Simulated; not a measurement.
## Charge state +1 of Br_O in Al2O3 (R-3c)

One charge state (+1) of a substitutional impurity in Al2O3 (R-3c), run in a cell of 80 host atoms with 1 O taken out and 1 Br put in.

Method: plane-wave PAW DFT, PBEsol; relaxation and single points of a defect supercell at fixed charge in a uniform background.

### Step 1. Set-up

The cell holds 80 atoms: 32 Al, 47 O and 1 Br. Cell: a = 10.280 Å, b = 10.280 Å, c = 10.280 Å, α = 55.3°, β = 55.3°, γ = 55.3°. It derives from Al2O3 (space group R-3c). Nearest the centre at fractional (0.625, 0.278, 0.472): Br49 at 0.00 Å, Al41 at 1.86 Å, Al2 at 1.86 Å, Al54 at 1.97 Å, Al53 at 1.97 Å, O16 at 2.53 Å, O80 at 2.53 Å, O58 at 2.62 Å. The cell carries charge +1.

The host's dielectric constants go in as inputs: (3.30, 3.30, 3.26) for the electrons alone, (9.72, 9.72, 11.81) with the ions, computed on the host (DFPT, PBEsol).

The cell's shortest repeat is 9.5 Å.

### Step 2. Relaxing the atoms, PBEsol

Each atom starts 0.05 Å or so off its site in a random direction: a symmetric start keeps its symmetry, and would miss off-centre moves and Jahn–Teller distortions. Forces are taken at one point at (¼, ¼, ¼). The cell holds 1 electron fewer than the neutral one, with a uniform background that keeps it neutral on the whole.

qp1.relax/input.yaml reads:

```yaml
crystal:
  lattice:
    - [4.77386743, 2.75619364, 8.67653806]
    - [-4.77386743, 2.75619364, 8.67653806]
    - [0.0, -5.51238729, 8.67653806]
  atoms:
    - { symbol: Al, position: [0.32396044, 0.32396044, 0.32396044] }
    - { symbol: Al, position: [0.42603956, 0.42603956, 0.42603956] }
    - { symbol: Al, position: [0.07396044, 0.07396044, 0.07396044] }
    - { symbol: Al, position: [0.17603956, 0.17603956, 0.17603956] }
    - { symbol: O, position: [0.22207012, 0.02792988, 0.375] }
    - { symbol: O, position: [0.47207012, 0.125, 0.27792988] }
    - { symbol: O, position: [0.02792988, 0.375, 0.22207012] }
    - { symbol: O, position: [0.375, 0.22207012, 0.02792988] }
    - { symbol: O, position: [0.125, 0.27792988, 0.47207012] }
    - { symbol: O, position: [0.27792988, 0.47207012, 0.125] }
    - { symbol: Al, position: [0.32396044, 0.32396044, 0.82396044] }
    - { symbol: Al, position: [0.42603956, 0.42603956, 0.92603956] }
    - { symbol: Al, position: [0.07396044, 0.07396044, 0.57396044] }
    - { symbol: Al, position: [0.17603956, 0.17603956, 0.67603956] }
    - { symbol: O, position: [0.22207012, 0.02792988, 0.875] }
    - { symbol: O, position: [0.47207012, 0.125, 0.77792988] }
    - { symbol: O, position: [0.02792988, 0.375, 0.72207012] }
    - { symbol: O, position: [0.375, 0.22207012, 0.52792988] }
    - { symbol: O, position: [0.125, 0.27792988, 0.97207012] }
    - { symbol: O, position: [0.27792988, 0.47207012, 0.625] }
    - { symbol: Al, position: [0.32396044, 0.82396044, 0.32396044] }
    - { symbol: Al, position: [0.42603956, 0.92603956, 0.42603956] }
    - { symbol: Al, position: [0.07396044, 0.57396044, 0.07396044] }
    - { symbol: Al, position: [0.17603956, 0.67603956, 0.17603956] }
    - { symbol: O, position: [0.22207012, 0.52792988, 0.375] }
    - { symbol: O, position: [0.47207012, 0.625, 0.27792988] }
    - { symbol: O, position: [0.02792988, 0.875, 0.22207012] }
    - { symbol: O, position: [0.375, 0.72207012, 0.02792988] }
    - { symbol: O, position: [0.125, 0.77792988, 0.47207012] }
    - { symbol: O, position: [0.27792988, 0.97207012, 0.125] }
    - { symbol: Al, position: [0.32396044, 0.82396044, 0.82396044] }
    - { symbol: Al, position: [0.42603956, 0.92603956, 0.92603956] }
    - { symbol: Al, position: [0.07396044, 0.57396044, 0.57396044] }
    - { symbol: Al, position: [0.17603956, 0.67603956, 0.67603956] }
    - { symbol: O, position: [0.22207012, 0.52792988, 0.875] }
    - { symbol: O, position: [0.47207012, 0.625, 0.77792988] }
    - { symbol: O, position: [0.02792988, 0.875, 0.72207012] }
    - { symbol: O, position: [0.375, 0.72207012, 0.52792988] }
    - { symbol: O, position: [0.125, 0.77792988, 0.97207012] }
    - { symbol: O, position: [0.27792988, 0.97207012, 0.625] }
    - { symbol: Al, position: [0.82396044, 0.32396044, 0.32396044] }
    - { symbol: Al, position: [0.92603956, 0.42603956, 0.42603956] }
    - { symbol: Al, position: [0.57396044, 0.07396044, 0.07396044] }
    - { symbol: Al, position: [0.67603956, 0.17603956, 0.17603956] }
    - { symbol: O, position: [0.72207012, 0.02792988, 0.375] }
    - { symbol: O, position: [0.97207012, 0.125, 0.27792988] }
    - { symbol: O, position: [0.52792988, 0.375, 0.22207012] }
    - { symbol: O, position: [0.875, 0.22207012, 0.02792988] }
    - { symbol: Br, position: [0.625, 0.27792988, 0.47207012] }
    - { symbol: O, position: [0.77792988, 0.47207012, 0.125] }
    - { symbol: Al, position: [0.82396044, 0.32396044, 0.82396044] }
    - { symbol: Al, position: [0.92603956, 0.42603956, 0.92603956] }
    - { symbol: Al, position: [0.57396044, 0.07396044, 0.57396044] }
    - { symbol: Al, position: [0.67603956, 0.17603956, 0.67603956] }
    - { symbol: O, position: [0.72207012, 0.02792988, 0.875] }
    - { symbol: O, position: [0.97207012, 0.125, 0.77792988] }
    - { symbol: O, position: [0.52792988, 0.375, 0.72207012] }
    - { symbol: O, position: [0.875, 0.22207012, 0.52792988] }
    - { symbol: O, position: [0.625, 0.27792988, 0.97207012] }
    - { symbol: O, position: [0.77792988, 0.47207012, 0.625] }
    - { symbol: Al, position: [0.82396044, 0.82396044, 0.32396044] }
    - { symbol: Al, position: [0.92603956, 0.92603956, 0.42603956] }
    - { symbol: Al, position: [0.57396044, 0.57396044, 0.07396044] }
    - { symbol: Al, position: [0.67603956, 0.67603956, 0.17603956] }
    - { symbol: O, position: [0.72207012, 0.52792988, 0.375] }
    - { symbol: O, position: [0.97207012, 0.625, 0.27792988] }
    - { symbol: O, position: [0.52792988, 0.875, 0.22207012] }
    - { symbol: O, position: [0.875, 0.72207012, 0.02792988] }
    - { symbol: O, position: [0.625, 0.77792988, 0.47207012] }
    - { symbol: O, position: [0.77792988, 0.97207012, 0.125] }
    - { symbol: Al, position: [0.82396044, 0.82396044, 0.82396044] }
    - { symbol: Al, position: [0.92603956, 0.92603956, 0.92603956] }
    - { symbol: Al, position: [0.57396044, 0.57396044, 0.57396044] }
    - { symbol: Al, position: [0.67603956, 0.67603956, 0.67603956] }
    - { symbol: O, position: [0.72207012, 0.52792988, 0.875] }
    - { symbol: O, position: [0.97207012, 0.625, 0.77792988] }
    - { symbol: O, position: [0.52792988, 0.875, 0.72207012] }
    - { symbol: O, position: [0.875, 0.72207012, 0.52792988] }
    - { symbol: O, position: [0.625, 0.77792988, 0.97207012] }
    - { symbol: O, position: [0.77792988, 0.97207012, 0.625] }
  host:
    repeats: [2, 2, 2]
    atoms:
      - { symbol: Al, position: [0.64792089, 0.64792089, 0.64792089] }
      - { symbol: Al, position: [0.85207911, 0.85207911, 0.85207911] }
      # ... 8 more atoms of the perfect host
total_charge: 1
basis:
  ecutwfc: 420
  xc_grid: 2
hamiltonian:
  xc: pbesol
kpoints:
  mp_grid: { grid: [1, 1, 1], shift: [0.25, 0.25, 0.25] }
scf:
  occupations: { method: fixed }
  max_iter: 100
output:
  forces: true
  charged_corrections:
    epsilon: [3.3, 3.3, 3.26]
    static_epsilon: [9.72, 9.72, 11.81]
    defect_position: [0.625, 0.278073, 0.471927]
relax:
  f_tol: 0.02
  max_steps: 80
  random_displacement: { amplitude: 0.05, seed: 6537 }
checkpoint:
  write: "../qp1.relax.run"
  compress: false
  write_wavefunctions: true
  write_every: 100000
```

Launch:

```sh
dft run input.yaml --threads 8 --pin off --max-ram 22609MiB --backend cpu --events-out ev --progress --plain --runs-dir out
```

Numbers of over 12 decimals in the logs are rounded to 6 here.

What it wrote:

```text
[... repeated set-up lines and file paths are left out, and long positions are rounded to six places ...]
Engine: dft, aarch64-unknown-linux-gnu
Pseudopotentials: kind: paw
Pseudopotential: Al, paw, valence charge 3, recommended cutoff 420 eV (normal), Al.paw
Pseudopotential: O, paw, valence charge 6, recommended cutoff 420 eV (normal), O.paw
Pseudopotential: Br, paw, valence charge 7, recommended cutoff 420 eV (normal), Br.paw
Functional definition: PBEsol
  exchange = pbesol_x
  correlation = pbesol_c
Crystal: 80 atoms, lattice volume = 684.980 Å³
Basis set: ecut = 420 eV, 13367 PW (Γ), exchange–correlation on 144×144×144 points (8 copies of the dense FFT grid, shifted against one another)
Bands: 272, of which v1, the nominal top of the filled ones, is band 192 counted from 1 (191 counted from 0)
Symmetry: 1 space group operations
k-points: 1
Non-local potential: Al, projectors of the file, l = 0: 2, l = 1: 2, l = 2: 1
Non-local potential: O, projectors of the file, l = 0: 2, l = 1: 2, l = 2: 1
Non-local potential: Br, projectors of the file, l = 0: 2, l = 1: 2, l = 2: 2
PAW form: soft (Blöchl's): semilocal exchange-correlation on the pseudo side does not see the compensation charge
PAW frozen core: Al, regenerated for the run's functional, and the local potential with it (the file was generated under x = pbe(κ = 0.804, μ = 0.219515), c = pbe(β = 0.066725))
PAW frozen core: O, regenerated for the run's functional, and the local potential with it (the file was generated under x = pbe(κ = 0.804, μ = 0.219515), c = pbe(β = 0.066725))
PAW frozen core: Br, regenerated for the run's functional, and the local potential with it (the file was generated under x = pbe(κ = 0.804, μ = 0.219515), c = pbe(β = 0.066725))
PAW one-centre angular grid: Al, 110 points (default); XC on 64 Gauss nodes
PAW one-centre angular grid: O, 110 points (default); XC on 64 Gauss nodes
PAW one-centre angular grid: Br, 110 points (default); XC on 64 Gauss nodes
Initial density: superposition of atomic densities (neutral atoms scaled as one to the charged cell's electrons: chi_scale 0, normalization atom), corrected by the library's trained network
Initial wavefunctions: pseudopotential atomic-orbital guess
Functional: x = pbesol(κ = 0.804, μ = 0.123457), c = pbesol(β = 0.046)
SCF iter   1: F=—  HF=-46001.085568 eV  |F-HF|=—  |Δ(HF+E_count)|=         —  Δρ=1.06e-2  dr2=7.15e-1  ethr=1.77e-3  ⟨swp⟩=6.0  Hψ=897  notcnv=0  defer=78
preconditioner: auto → Resta (q_TF=auto, 2.477 Å⁻¹)  ε∞=3.6  [insulator: Δε(μ)=6.160 eV  Ē_g=17.345 eV  n_scr=174 (ndim 8)  ℏωp=27.8 eV  f_vac=0.000  ε∞_Penn≈3.6]
SCF iter   2: F=—  HF=-46000.887924 eV  |F-HF|=—  |Δ(HF+E_count)|=   1.98e-1  Δρ=2.62e-3  dr2=7.54e-2  ethr=1.86e-4  ⟨swp⟩=3.0  Hψ=427  notcnv=0  defer=78
SCF iter   3: F=—  HF=-46000.869320 eV  |F-HF|=—  |Δ(HF+E_count)|=   1.86e-2  Δρ=1.43e-3  dr2=1.89e-2  ethr=1.96e-5  ⟨swp⟩=4.0  Hψ=396  notcnv=0  defer=78
SCF iter   4: F=—  HF=-46000.863085 eV  |F-HF|=—  |Δ(HF+E_count)|=   6.23e-3  Δρ=3.34e-4  dr2=5.39e-4  ethr=4.92e-6  ⟨swp⟩=4.0  Hψ=396  notcnv=0  defer=78
SCF iter   5: F=—  HF=-46000.863539 eV  |F-HF|=—  |Δ(HF+E_count)|=   4.54e-4  Δρ=1.86e-4  dr2=1.77e-4  ethr=1.40e-7  ⟨swp⟩=3.0  Hψ=473  notcnv=0  defer=78
SCF iter   6: F=-46000.863495 eV  HF=-46000.863496 eV  |F-HF|=2.52e-7  |Δ(HF+E_count)|=   4.35e-5  Δρ=3.49e-5  dr2=5.28e-6  ethr=2.60e-9  ⟨swp⟩=3.0  Hψ=1024  notcnv=0
SCF 1 converged in 6 iterations: F = -46000.863495 eV  dr2 = 5.28e-6
  greatest PAW one-centre occupation: 0.938 electrons in one spin orbital (limit 2), on the Br atom at site 48 (counted from 0), in its partial waves of l = 0
relax step   1: F+E_penalty+E_count = -46000.86349539 eV  Δ(F+E_penalty+E_count) = +0.000e0 eV  max|allowed force component| = 1.548e1 eV/Å  Δτ_max = 0.0000 Å  (6 SCF iters, dr2 threshold 1.00e-5 eV, accepted)
[... the SCF cycles and remarks between the steps are left out from here to the last step ...]
relax step   2: F+E_penalty+E_count = -46007.90084315 eV  Δ(F+E_penalty+E_count) = -7.037e0 eV  max|allowed force component| = 5.420e0 eV/Å  Δτ_max = 0.1948 Å  (6 SCF iters, dr2 threshold 1.00e-4 eV, accepted)
relax step   3: F+E_penalty+E_count = -46010.80185733 eV  Δ(F+E_penalty+E_count) = -2.901e0 eV  max|allowed force component| = 1.307e0 eV/Å  Δτ_max = 0.2000 Å  (6 SCF iters, dr2 threshold 1.00e-4 eV, accepted)
relax step   4: F+E_penalty+E_count = -46010.95726512 eV  Δ(F+E_penalty+E_count) = -1.554e-1 eV  max|allowed force component| = 5.070e-1 eV/Å  Δτ_max = 0.0643 Å  (5 SCF iters, dr2 threshold 1.00e-4 eV, accepted)
relax step   5: F+E_penalty+E_count = -46010.99116459 eV  Δ(F+E_penalty+E_count) = -3.390e-2 eV  max|allowed force component| = 2.942e-2 eV/Å  Δτ_max = 0.0260 Å  (5 SCF iters, dr2 threshold 1.61e-5 eV, accepted)
SCF iter   1: F=—  HF=-46010.991108 eV  |F-HF|=—  |Δ(HF+E_count)|=         —  Δρ=1.45e-4  dr2=2.07e-4  ethr=4.91e-7  ⟨swp⟩=4.0  Hψ=531  notcnv=0  defer=78
SCF iter   2: F=—  HF=-46010.991048 eV  |F-HF|=—  |Δ(HF+E_count)|=   5.97e-5  Δρ=7.49e-5  dr2=5.44e-5  ethr=5.40e-8  ⟨swp⟩=2.0  Hψ=413  notcnv=0  defer=78
SCF iter   3: F=—  HF=-46010.991536 eV  |F-HF|=—  |Δ(HF+E_count)|=   4.88e-4  Δρ=2.32e-5  dr2=2.86e-6  ethr=1.42e-8  ⟨swp⟩=2.0  Hψ=340  notcnv=0  defer=76
SCF iter   4: F=—  HF=-46010.991535 eV  |F-HF|=—  |Δ(HF+E_count)|=   7.63e-7  Δρ=7.88e-6  dr2=3.69e-7  ethr=7.44e-10  ⟨swp⟩=4.0  Hψ=549  notcnv=0  defer=76
SCF iter   5: F=-46010.991535 eV  HF=-46010.991535 eV  |F-HF|=7.31e-9  |Δ(HF+E_count)|=   7.97e-8  Δρ=1.69e-6  dr2=1.94e-8  ethr=2.60e-11  ⟨swp⟩=4.0  Hψ=804  notcnv=0
SCF 6 converged in 5 iterations: F = -46010.991535 eV  dr2 = 1.94e-8
relax step   6: F+E_penalty+E_count = -46010.99153490 eV  Δ(F+E_penalty+E_count) = -3.703e-4 eV  max|allowed force component| = 1.682e-3 eV/Å  Δτ_max = 0.0014 Å  (5 SCF iters, accepted)
NSCF: frozen V_eff on 1 k-points
the band table was solved once a step of the walk had ended and its energy, with any forces and stress, was formed, with the checks that follow a solve (1442 applications of the Hamiltonian). They found nothing against the state; [...]
SCF converged after 5 iterations
Free energy (F): -46010.991535 eV
Harris-Foulkes:  -46010.991535 eV  (|F-HF|=7.31e-9)
Internal energy: -46010.991535 eV  (E = F + TS)
E sigma→0 (E₀):  -46010.991535 eV
Fermi energy:    8.028087 eV
--- Per-component energies (eV) ---
  E_band       = 555.358883
  E_kinetic    = 9397.896618
  E_local      = -15582.859040  (includes V_loc(G=0)·N_el)
  E_nonlocal   = 2639.524030
  E_hartree    = 5746.984596
  E_xc         = -5035.744221
  E_vxc        = -5551.237895  (∫ρ·V_xc dr)
  E_paw        = -23946.625207  (= ΣΔE_a)
  E_vpaw       = -1842.053822  (= ΣTr[D̂ρ^β])
  E_aug_tail   = 0.118711  (compensation charges beyond the density's cutoff)
  E_ewald      = -19232.650272
  E_core_change = 2.363251  (= ΣΔE_core)
  E_smearing   = -0.000000  (= −TS)
  E_closure    = 0.000000  (closes the sum)
  E_deformation_potential = 18.838902  (in the stress; not in F)
  Σ components = -46010.991535   (vs F -46010.991535, Δ=0.00e0)
--- Forces (eV/Å), atoms counted from 1 ---
  atom   1  Al    -0.00001595     0.00020188     0.00048529
  atom   2  Al    -0.00034074     0.00114167     0.00156621
  [... 13 atoms left out ...]
  atom  16  O     -0.00073993    -0.00098238    -0.00075710
  [... 1 atom left out ...]
  atom  18  O     -0.00035267    -0.00134218    -0.00132935
  [... 22 atoms left out ...]
  atom  41  Al    -0.00046002     0.00042040    -0.00099810
  [... 7 atoms left out ...]
  atom  49  Br     0.00012898    -0.00066408     0.00049398
  [... 3 atoms left out ...]
  atom  53  Al     0.00168163    -0.00004890     0.00025363
  atom  54  Al    -0.00034736    -0.00086294     0.00022703
  [... 3 atoms left out ...]
  atom  58  O      0.00113639     0.00037617     0.00064609
  [... 6 atoms left out ...]
  atom  65  O      0.00067659    -0.00108299     0.00019141
  [... 14 atoms left out ...]
  atom  80  O      0.00113160     0.00021498     0.00000866
  max |Σ_I F_I| component: 3.91e-6 eV/Å
--- Charged-cell corrections in eV (Makov–Payne, q = +1.000 e, ε = [9.720, 9.720, 11.810]) ---
  F (periodic)     = -46010.991535  (uncorrected; the corrections below are reported, never added to it)
  E_corr1          = +0.227441  (monopole, q²α_M/2ε̄L, of the cell on which ε is isotropic)
  F Makov-Payne    = -46010.764094  (F + E_corr1; no measured alignment; for a localised charge, not one spread in a band: unchecked)
  no potential alignment in this run, which stands beside a crystal: run the host's input off dft write-host-input, and read the two finished runs by dft place-levels (neither reads a slab, a wire or a sheet, whose cell leaves a vacuum)
--- Band table (eV) ---
  k-point 0: bands = ["-11.3229", "-10.8074", "-10.4464", "-10.3612", [... 264 left out ...] "20.7018", "20.7494", "20.8275", "20.8298"]
--- Relaxed structure (6 steps of the walk, 6 accepted, 0 SCFs on fresh bases) ---
  F+E_penalty+E_count = -46010.99153490 eV   max|allowed force component| = 1.682e-3 eV/Å
  atoms:
    - { symbol: Al, position: [0.320545, 0.320528, 0.320936] }
    - { symbol: Al, position: [0.381326, 0.460187, 0.414833] }
    [... 13 atoms left out ...]
    - { symbol: O, position: [0.471456, 0.121735, 0.778942] }
    [... 1 atom left out ...]
    - { symbol: O, position: [0.367493, 0.224335, 0.527178] }
    [... 22 atoms left out ...]
    - { symbol: Al, position: [0.867176, 0.335501, 0.290132] }
    [... 7 atoms left out ...]
    - { symbol: Br, position: [0.624256, 0.297198, 0.453120] }
    [... 3 atoms left out ...]
    - { symbol: Al, position: [0.561158, 0.057767, 0.584987] }
    - { symbol: Al, position: [0.687333, 0.165341, 0.692563] }
    [... 3 atoms left out ...]
    - { symbol: O, position: [0.881005, 0.223152, 0.526005] }
    [... 6 atoms left out ...]
    - { symbol: O, position: [0.732235, 0.531307, 0.367422] }
    [... 14 atoms left out ...]
    - { symbol: O, position: [0.777053, 0.971388, 0.628595] }
```

The job ended after 42 s (8 threads of Arm Neoverse V2, shared host; peak memory 1.4 GiB).

The steps of the relaxation:

```tsv
step	energy less that of the first step (eV)	largest force component (eV/Å)
1	0.0000	15.4843
2	-7.0373	5.4199
3	-9.9384	1.3071
4	-10.0938	0.5070
5	-10.1277	0.0294
6	-10.1280	0.0017
```

The atoms that moved most (Å, from the sites as typed, ahead of the random displacement, the mean shift of all atoms taken out):

```tsv
atom	dx	dy	dz	length
Al41	0.158	0.336	0.185	0.415
Al2	-0.370	0.031	-0.185	0.415
Al53	0.023	-0.143	-0.152	0.210
Al54	0.112	-0.091	0.152	0.210
O25	-0.143	-0.060	-0.095	0.182
O7	0.124	0.094	0.095	0.182
Br49	-0.089	0.154	0.000	0.177
Al4	0.111	0.051	0.015	0.123
```

The largest force component ends at 0.0017 eV/Å, within the tolerance of 0.02 eV/Å. The energy fell by 10.13 eV, counted from the randomly displaced start.

Neighbours of Br49 at the end:

```tsv
atom	distance (Å)
Al41	2.193
Al2	2.193
Al53	2.310
Al54	2.310
O80	2.703
O16	2.703
O47	2.704
O65	2.704
O18	2.724
O58	2.724
```

(Continued in part 2 of 2.)

[Logs are printed without paths, hosts, clocks, repeated set-up lines and the standing remarks that a program may print on its own settings, such as how far it seeks lower states.]

[Hosts, paths, dates, database ids (printed as entryN), source tags and the programs' standing remarks are cut or masked in the printed files.]

[A defect's name tells the site on which it was built; relaxed atoms can leave that site.]

[For some hosts the program warned that the k-mesh of the response run may be too coarse for force constants and the static dielectric constant; such warnings are not shown here.]
